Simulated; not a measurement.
# The energy per atom of Nb3B2 (P4/mbm)

Aim: the relaxed structure and energy per atom of Nb3B2 (P4/mbm), a reference for formation energies.

Main program and level: unnamed code; plane-wave PAW DFT, r2SCAN; relaxation of a reference phase for chemical potentials; PAW set soft_1.

### Step 1. Set-up

The structure is tetragonal, space group P4/mbm (No. 127). Conventional cell: a = 6.233 Å, b = 6.233 Å, c = 3.311 Å, α = 90.00°, β = 90.00°, γ = 90.00°. Nb has 4 B at 2.55 Å and 8 Nb at 2.83 Å nearest. Nearest to Nb lie 6 B at 2.46 to 2.53 Å and 4 Nb at 2.83 Å. Nearest to B lie 1 B at 1.85 Å and 8 Nb at 2.46 to 2.55 Å. Farther neighbours are not listed.

### Step 2. Reference phase

Lattice and positions are set free, within the symmetry that the program keeps.

The input, r2scan/input.yaml:

```yaml
crystal:
  lattice:
    - [6.2327874, 0.0, 0.0]
    - [0.0, 6.2327874, 0.0]
    - [0.0, 0.0, 3.3114673]
  atoms:
    - { symbol: Nb, position: [0.0, 0.0, 0.0] }
    - { symbol: Nb, position: [0.5, 0.5, 0.0] }
    - { symbol: Nb, position: [0.82173271, 0.32173271, 0.5] }
    - { symbol: Nb, position: [0.67826729, 0.82173271, 0.5] }
    - { symbol: Nb, position: [0.32173271, 0.17826729, 0.5] }
    - { symbol: Nb, position: [0.17826729, 0.67826729, 0.5] }
    - { symbol: B, position: [0.60513122, 0.10513122, 0.0] }
    - { symbol: B, position: [0.89486878, 0.60513122, 0.0] }
    - { symbol: B, position: [0.10513122, 0.39486878, 0.0] }
    - { symbol: B, position: [0.39486878, 0.89486878, 0.0] }
basis:
  ecutwfc: 500
  xc_grid: 2
hamiltonian:
  xc: r2scan
  pseudopotentials: { kind: paw, paw: { folder: soft_1 } }
kpoints:
  mp_grid: { grid: [6, 6, 12] }
scf:
  occupations: { method: fermi_dirac, width: 0.05 }
  max_iter: 150
output:
  forces: true
  stress: true
relax:
  f_tol: 0.01
  max_steps: 60
  cell: {}
checkpoint:
  write: "../r2scan.run"
  compress: false
  write_wavefunctions: false
  write_every: 100000
```

Command:

```sh
dft run input.yaml --threads 4 --pin off --max-ram 6594MiB --backend cpu --events-out ev --progress --plain --runs-dir out
```

Numbers of over 12 decimals in the logs are rounded to 6 here.

Output:

```text
[... repeated set-up lines and file paths are left out, and long positions are rounded to six places ...]
Engine: dft, x86_64-unknown-linux-gnu
Pseudopotentials: kind: paw
Pseudopotential: Nb, paw, valence charge 13, recommended cutoff 500 eV (meta_gga), soft_1/Nb.paw
Pseudopotential: B, paw, valence charge 3, recommended cutoff 500 eV (meta_gga), soft_1/B.paw
Functional definition: r2SCAN
  parameter k0 = 0.174
  parameter k1 = 0.065
  parameter a1 = 4.9479
  exchange = r2scan_x(k0 = k0, k1 = k1, a1 = a1)
  correlation = r2scan_c
Crystal: 10 atoms, lattice volume = 128.643 Å³
Basis set: ecut = 500 eV, 3241 PW (Γ), exchange–correlation on 96×96×50 points (8 copies of the dense FFT grid, shifted against one another)
Bands: 55, of which v1, the nominal top of the filled ones, is band 45 counted from 1 (44 counted from 0)
Symmetry: 16 space group operations
Space group: P4/mbm (ITA 127), of the structure as read, at distance tolerance 5.0e-5 Å
k-points: 70 of 432
Non-local potential: Nb, projectors of the file, l = 0: 3, l = 1: 2, l = 2: 2, l = 3: 1
Non-local potential: B, projectors of the file, l = 0: 2, l = 1: 2, l = 2: 1
PAW form: soft (Blöchl's): semilocal exchange-correlation on the pseudo side does not see the compensation charge
PAW frozen core: Nb, regenerated for the run's functional (the file was generated under x = pbe(κ = 0.804, μ = 0.219515), c = pbe(β = 0.066725))
PAW frozen core: B, regenerated for the run's functional (the file was generated under x = pbe(κ = 0.804, μ = 0.219515), c = pbe(β = 0.066725))
PAW one-centre angular grid: Nb, 590 points (default); XC on 160 Gauss nodes
PAW one-centre angular grid: B, 302 points (default); XC on 223 of its mesh's 2233 points in the sphere
Initial density: superposition of atomic densities (chi_scale 0.1, normalization cell, long waves kept (reshape's long-wave potential 0.00 eV rms))
Initial wavefunctions: pseudopotential atomic-orbital guess
Functional: x = r2scan, c = r2scan; τ floored in thin density (d = 2e-4 eV/Å³)
SCF iter   1: F=—  HF=-28021.903625 eV  |F-HF|=—  |Δ(HF+E_count)|=         —  Δρ=1.09e-1  dr2=2.67e1  dr2_τ=1.40e0  ethr=3.10e-3  ⟨swp⟩=5.3  Hψ=13438  notcnv=0  defer=31
preconditioner: auto → Kerker (q_TF=auto, 2.571 Å⁻¹)  [metal: Δε(μ)=0.008 eV  Ē_g=6.713 eV  σ=0.050 eV  W_gap=0.04  n_scr=38 (ndim 8)  ℏωp=21.2 eV  f_vac=0.000  D(μ)=2.98/eV (n_scr^D=14)]
SCF iter   2: F=—  HF=-28016.167843 eV  |F-HF|=—  |Δ(HF+E_count)|=    5.74e0  Δρ=5.18e-2  dr2=4.98e0  dr2_τ=3.50e-1  ethr=3.10e-3  ⟨swp⟩=3.1  Hψ=8262  notcnv=0  defer=189
SCF iter   3: F=—  HF=-28015.206723 eV  |F-HF|=—  |Δ(HF+E_count)|=   9.61e-1  Δρ=1.32e-2  dr2=1.32e-1  dr2_τ=1.73e-2  ethr=3.10e-3  ⟨swp⟩=3.4  Hψ=7399  notcnv=0  defer=189
SCF iter   4: F=—  HF=-28015.264767 eV  |F-HF|=—  |Δ(HF+E_count)|=   5.80e-2  Δρ=3.27e-3  dr2=1.08e-2  dr2_τ=2.35e-3  ethr=1.47e-4  ⟨swp⟩=3.2  Hψ=7611  notcnv=0  defer=177
SCF iter   5: F=—  HF=-28015.267404 eV  |F-HF|=—  |Δ(HF+E_count)|=   2.64e-3  Δρ=6.69e-4  dr2=1.02e-3  dr2_τ=1.05e-4  ethr=1.20e-5  ⟨swp⟩=2.0  Hψ=5781  notcnv=0  defer=177
SCF iter   6: F=—  HF=-28015.267418 eV  |F-HF|=—  |Δ(HF+E_count)|=   1.41e-5  Δρ=3.33e-4  dr2=2.64e-4  dr2_τ=1.83e-5  ethr=1.13e-6  ⟨swp⟩=2.0  Hψ=6009  notcnv=0  defer=177
SCF iter   7: F=—  HF=-28015.267383 eV  |F-HF|=—  |Δ(HF+E_count)|=   3.54e-5  Δρ=7.98e-5  dr2=1.12e-5  dr2_τ=2.18e-7  ethr=2.94e-7  ⟨swp⟩=2.0  Hψ=4519  notcnv=0  defer=177
SCF iter   8: F=—  HF=-28015.267380 eV  |F-HF|=—  |Δ(HF+E_count)|=   2.99e-6  Δρ=1.71e-5  dr2=6.66e-7  dr2_τ=2.97e-8  ethr=1.25e-8  ⟨swp⟩=2.0  Hψ=4575  notcnv=0  defer=177
SCF iter   9: F=-28015.267379 eV  HF=-28015.267379 eV  |F-HF|=1.04e-9  |Δ(HF+E_count)|=   9.98e-8  Δρ=1.79e-6  dr2=4.55e-9  dr2_τ=2.68e-10  ethr=1.11e-10  ⟨swp⟩=4.5  Hψ=12009  notcnv=0
SCF 1 converged in 9 iterations: F = -28015.267379 eV  dr2 = 4.55e-9
  greatest PAW one-centre occupation: 1.001 electrons in one spin orbital (limit 2), on the Nb atom at site 1 (counted from 0), in its partial waves of l = 0
relax step   1: F+E_penalty+E_count = -28015.26737943 eV  Δ(F+E_penalty+E_count) = +0.000e0 eV  max|allowed force component| = 1.064e-2 eV/Å  Δτ_max = 0.0000 Å  P = -3.107 GPa  Ω = 128.643 Å³  (9 SCF iters, dr2 threshold 1.00e-7 eV, accepted)
[... the SCF cycles and remarks between the steps are left out from here to the last step ...]
relax step   2: F+E_penalty+E_count = -28015.24330691 eV  Δ(F+E_penalty+E_count) = +2.407e-2 eV  max|allowed force component| = 5.896e-2 eV/Å  Δτ_max = 0.0070 Å  P = +5.163 GPa  Ω = 124.403 Å³  energy of the carried Pulay correction = +1.987e-3 eV  (6 SCF iters, dr2 threshold 1.00e-6 eV, rejected (line search))
relax step   3: F+E_penalty+E_count = -28015.28449784 eV  Δ(F+E_penalty+E_count) = -1.712e-2 eV  max|allowed force component| = 9.230e-3 eV/Å  Δτ_max = 0.0026 Å  P = -0.109 GPa  Ω = 127.031 Å³  energy of the carried Pulay correction = +7.474e-4 eV  (10 SCF iters, accepted)
relax step   4: F+E_penalty+E_count = -28015.28454610 eV  Δ(F+E_penalty+E_count) = -4.826e-5 eV  max|allowed force component| = 6.444e-3 eV/Å  Δτ_max = 0.0003 Å  P = -0.013 GPa  Ω = 126.979 Å³  energy of the carried Pulay correction = +7.717e-4 eV  (4 SCF iters, dr2 threshold 8.57e-8 eV, accepted)
relax step   5: F+E_penalty+E_count = -28015.28457566 eV  Δ(F+E_penalty+E_count) = -2.956e-5 eV  max|allowed force component| = 1.052e-3 eV/Å  Δτ_max = 0.0007 Å  P = +0.001 GPa  Ω = 126.976 Å³  energy of the carried Pulay correction = +7.734e-4 eV  (5 SCF iters, dr2 threshold 1.80e-8 eV, accepted)
Initial wavefunctions: pseudopotential atomic-orbital guess (no wavefunctions were taken with the density)
iter 1 solved again at ethr=3.94e-9 eV; its pass at ethr=3.10e-3 eV (dr2=3.55e-6 eV) is discarded
SCF iter   1: F=—  HF=-28015.283789 eV  |F-HF|=—  |Δ(HF+E_count)|=         —  Δρ=3.55e-5  dr2=1.70e-7  dr2_τ=1.96e-6  ethr=3.94e-9  ⟨swp⟩=4.2  Hψ=26623  notcnv=0
SCF iter   2: F=—  HF=-28015.283789 eV  |F-HF|=—  |Δ(HF+E_count)|=   3.42e-7  Δρ=1.89e-5  dr2=4.97e-8  dr2_τ=6.40e-8  ethr=1.89e-10  ⟨swp⟩=3.0  Hψ=7436  notcnv=0
SCF iter   3: F=—  HF=-28015.283789 eV  |F-HF|=—  |Δ(HF+E_count)|=   8.20e-8  Δρ=7.56e-7  dr2=5.59e-10  dr2_τ=3.30e-10  ethr=5.52e-11  ⟨swp⟩=3.0  Hψ=7322  notcnv=0
SCF iter   4: F=—  HF=-28015.283789 eV  |F-HF|=—  |Δ(HF+E_count)|=  6.00e-10  Δρ=3.29e-7  dr2=1.12e-10  dr2_τ=2.01e-11  ethr=1.00e-12  ⟨swp⟩=4.1  Hψ=11879  notcnv=0
SCF iter   5: F=-28015.283789 eV  HF=-28015.283789 eV  |F-HF|=4.00e-11  |Δ(HF+E_count)|=  7.64e-11  Δρ=1.23e-7  dr2=3.76e-11  dr2_τ=6.43e-12  ethr=1.00e-12  ⟨swp⟩=4.0  Hψ=11729  notcnv=0
SCF 6 converged in 5 iterations: F = -28015.283789 eV  dr2 = 3.76e-11
relax step   6: F+E_penalty+E_count = -28015.28378949 eV  Δ(F+E_penalty+E_count) = +7.862e-4 eV  max|allowed force component| = 1.070e-3 eV/Å  Δτ_max = 0.0000 Å  P = -0.001 GPa  Ω = 126.976 Å³  stress off target by 2.41e-3 GPa  SCF on the basis re-selected at this cell (its energy is not comparable with the rows above)  (5 SCF iters)
basis re-selected at this cell: Δ(F+E_penalty+E_count) = +7.862e-4 eV, ΔP = -0.003 GPa vs the last step (what re-selecting the basis moved, of the pressure what is left beyond the Pulay correction that the steps carried, after the strain that the cell walked [...]
SCF converged after 5 iterations
Free energy (F): -28015.283789 eV
Harris-Foulkes:  -28015.283789 eV  (|F-HF|=4.00e-11)
Internal energy: -28015.260032 eV  (E = F + TS)
E sigma→0 (E₀):  -28015.271911 eV
Entropy (-TS):   -0.023757 eV (-2.376 meV/atom)
Fermi energy:    17.646023 eV
--- Per-component energies (eV) ---
  E_band       = -375.081106
  E_kinetic    = 2430.348565
  E_local      = -3914.639324  (includes V_loc(G=0)·N_el)
  E_nonlocal   = 591.747182
  E_hartree    = 1329.009002
  E_xc         = -1089.082684
  E_vxc        = -1504.971387  (∫ρ·V_xc dr)
  E_paw        = -18913.483853  (= ΣΔE_a)
  E_vpaw       = -727.019348  (= ΣTr[D̂ρ^β])
  E_aug_tail   = 0.000137  (compensation charges beyond the density's cutoff)
  E_vtau       = 91.435108  (kinetic-family band-sum trace: ∫τ·v_τ [+ j·A + Jᵃ·Aᵃ] dr)
  E_ewald      = -8447.930706
  E_core_change = -1.228350  (= ΣΔE_core)
  E_smearing   = -0.023757  (= −TS)
  E_closure    = 0.000000  (closes the sum)
  Σ components = -28015.283789   (vs F -28015.283789, Δ=0.00e0)
--- Forces (eV/Å), atoms counted from 1 ---
  atom   1  Nb    -0.00000000     0.00000000     0.00000000
  atom   2  Nb     0.00000000     0.00000000     0.00000000
  atom   3  Nb     0.00053731     0.00053731     0.00000000
  atom   4  Nb    -0.00053731     0.00053731     0.00000000
  atom   5  Nb     0.00053731    -0.00053731     0.00000000
  atom   6  Nb    -0.00053731    -0.00053731     0.00000000
  atom   7  B      0.00106953     0.00106953     0.00000000
  atom   8  B     -0.00106953     0.00106953     0.00000000
  atom   9  B      0.00106953    -0.00106953     0.00000000
  atom  10  B     -0.00106953    -0.00106953     0.00000000
  max |Σ_I F_I| component: 1.73e-17 eV/Å
--- Stress (GPa, compression-positive) ---
       -0.002406       0.000000       0.000000
        0.000000      -0.002406       0.000000
        0.000000       0.000000       0.000563
  P = ⅓ Tr σ = -0.0014 GPa (-0.014 kbar)
--- Relaxed structure (5 steps of the walk, 4 accepted, 1 SCFs on fresh bases) ---
  F+E_penalty+E_count = -28015.28378949 eV   max|allowed force component| = 1.070e-3 eV/Å   (the final SCF, on the basis selected at the relaxed cell)
  cell:  # Å, volume = 126.9756 Å³
    - [6.207435, 0, 0.0]
    - [0, 6.207435, 0.0]
    - [0.0, 0.0, 3.295307]
  atoms:
    - { symbol: Nb, position: [0, 0, 0.0] }
    - { symbol: Nb, position: [0.500000, 0.500000, 0.0] }
    - { symbol: Nb, position: [0.821578, 0.321578, 0.500000] }
    - { symbol: Nb, position: [0.678422, 0.821578, 0.500000] }
    - { symbol: Nb, position: [0.321578, 0.178422, 0.500000] }
    - { symbol: Nb, position: [0.178422, 0.678422, 0.500000] }
    - { symbol: B, position: [0.605309, 0.105309, 0.0] }
    - { symbol: B, position: [0.894691, 0.605309, 0.0] }
    - { symbol: B, position: [0.105309, 0.394691, 0.0] }
    - { symbol: B, position: [0.394691, 0.894691, 0.0] }
```

Run time: 78 s. Hardware: 4 threads of Intel Xeon Platinum 8488C (Sapphire Rapids), shared host; peak memory 1 GiB.

The steps of the relaxation:

| step | energy less that of the first step (eV) | largest force component (eV/Å) | pressure (GPa) | volume (Å³) |
| --- | --- | --- | --- | --- |
| 1 | 0.0000 | 0.0106 | -3.11 | 128.64 |
| 2 | 0.0241 | 0.0590 | 5.16 | 124.40 |
| 3 | -0.0171 | 0.0092 | -0.11 | 127.03 |
| 4 | -0.0172 | 0.0064 | -0.01 | 126.98 |
| 5 | -0.0172 | 0.0011 | 0.00 | 126.98 |
| 6* | -0.0164 | 0.0011 | 0.00 | 126.98 |

Relaxation steps marked * repeat the geometry before them on a plane-wave basis chosen anew for their cell, so energy and pressure can jump there. Relaxation step 2 was tried and not accepted.

The run keeps the 16 symmetry operations that it works with, so distortions that break them were not tested.

| conventional cell, symmetrised | before | after | change |
| --- | --- | --- | --- |
| a (Å) | 6.233 | 6.207 | -0.4 % |
| b (Å) | 6.233 | 6.207 | -0.4 % |
| c (Å) | 3.311 | 3.295 | -0.5 % |
| volume (Å³/atom) | 12.86 | 12.70 | -1.3 % |

The relaxed structure:

```xyz
10
Lattice="6.2074 0.0000 0.0000 0.0000 6.2074 0.0000 0.0000 0.0000 3.2953" Properties=species:S:1:pos:R:3 pbc="T T T"
Nb    0.0000    0.0000    0.0000
Nb    3.1037    3.1037    0.0000
Nb    5.0999    1.9962    1.6477
Nb    4.2113    5.0999    1.6477
Nb    1.9962    1.1075    1.6477
Nb    1.1075    4.2113    1.6477
B     3.7574    0.6537    0.0000
B     5.5537    3.7574    0.0000
B     0.6537    2.4500    0.0000
B     2.4500    5.5537    0.0000
```

Numbers from this step:

```
energy per atom on the program's zero : -2801.5272 eV
```

The relaxation ends with a largest force component of 0.0011 eV/Å and a pressure of 0.00 GPa.

### Step 3. Results

* formation energy from Nb (bcc) and B (alpha-rhombohedral (B12)): -0.711 eV/atom
* volume per atom, start and end: 12.86 and 12.70 Å³
* cell vectors at the end, lengths: 6.207, 6.207, 3.295 Å

What this shows: The cell shrank by 1.3 % in volume. The energy per atom is on the program's own zero and has a meaning only in differences between runs alike.

[Logs are printed without paths, hosts, clocks, repeated set-up lines and the standing remarks that a program may print on its own settings, such as how far it seeks lower states.]

[Elemental Th, Pa, Ac and Ra were run at their measured lattice, without relaxation.]

[Hosts, paths, dates, database ids (printed as entryN), source tags and the programs' standing remarks are cut or masked in the printed files.]
